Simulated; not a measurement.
Consider HfNCl (layers cut from the bulk crystal).

The cell holds 6 atoms: 2 Cl, 2 Hf and 2 N. Its edges and angles: a = 3.575 Å, b = 3.575 Å, c = 35.700 Å, α = 90.0°, β = 90.0°, γ = 120.0°. It derives from HfNCl. Vacuum lies along c.

```xyz
6
Lattice="3.5746 0.0000 0.0000 -1.7873 3.0957 0.0000 0.0000 0.0000 35.7000" Properties=species:S:1:pos:R:3
Cl    1.4759    1.2116   14.7300
Hf    3.2632    0.1798   16.5433
N    -0.3114    2.2435   16.9906
N     3.2632    0.1798   18.7094
Hf   -0.3114    2.2435   19.1567
Cl    1.4759    1.2116   20.9700
```

The structure was relaxed with PBE-D3(BJ). At the settings of the band run the largest force is still 0.10 eV/Å. The runs that relaxed it are not among those shown. Spin-orbit coupling is left out unless a run names it.

Gaps computed with an electronic-structure code without a self-energy: PBE 2.37 eV, PBE+SOC 2.35 eV, r2SCAN 2.66 eV and PBE0 4.11 eV.

What gap should G0W0 on PBE give (6×6×1 mesh, 470 empty bands, screening to 65 eV, PAW set soft_1 files)?

About 3.73 eV: on its mesh the run moves the gap from 2.37 eV by +1.36 eV. Among the scalar-relativistic levels given, PBE0 is nearest (+0.38 eV). Bands and cutoff are finite, so the gap is not at the basis limit. The miss can reach some tenths of an eV and take either sign; the mesh is an error of its own. The mesh in the plane is coarse for a sheet; gap and any exciton binding can still move on denser ones. The many-body steps are scalar-relativistic: spin-orbit coupling is not in them.

Measured cost of this study's runs, whether or not they are used above (HfNCl, 6 atoms), all on 4 threads of Arm Neoverse V2, shared host:

| run | level | k-mesh | cutoff | empty bands | screening cutoff | frequencies | wall time |
| --- | --- | --- | --- | --- | --- | --- | --- |
| SCF and bands | PBE | 6×6×1 | 420 eV | – | – | – | 5.5 s |
| G0W0 | PBE | 6×6×1 | 420 eV | 470 | 65 eV | contour deformation | 3.4 min |
| SCF and bands | PBE, spin-orbit | 9×9×1 | 420 eV | – | – | – | 78 s |
| SCF and bands | r2SCAN | 9×9×1 | 500 eV | – | – | – | 14 s |
| SCF and bands | PBE0 | 6×6×1 | 420 eV | – | – | – | 2 min |

[Paths, hosts, dates, memory and timing lines, banners, echoed tables and standing remarks are left out of the program output.]

[Logs are printed without paths, hosts, clocks, repeated set-up lines and the standing remarks that a program may print on its own settings, such as how far it seeks lower states.]

[Runs of the session that timed out or met a known fault of the program may be left out.]

[Cells called generated may have been cut or substituted from an entry of the Crystallography Open Database or the Materials Project.]

[Hosts, paths, dates, database ids (printed as entryN), source tags and the programs' standing remarks are cut or masked in the printed files.]
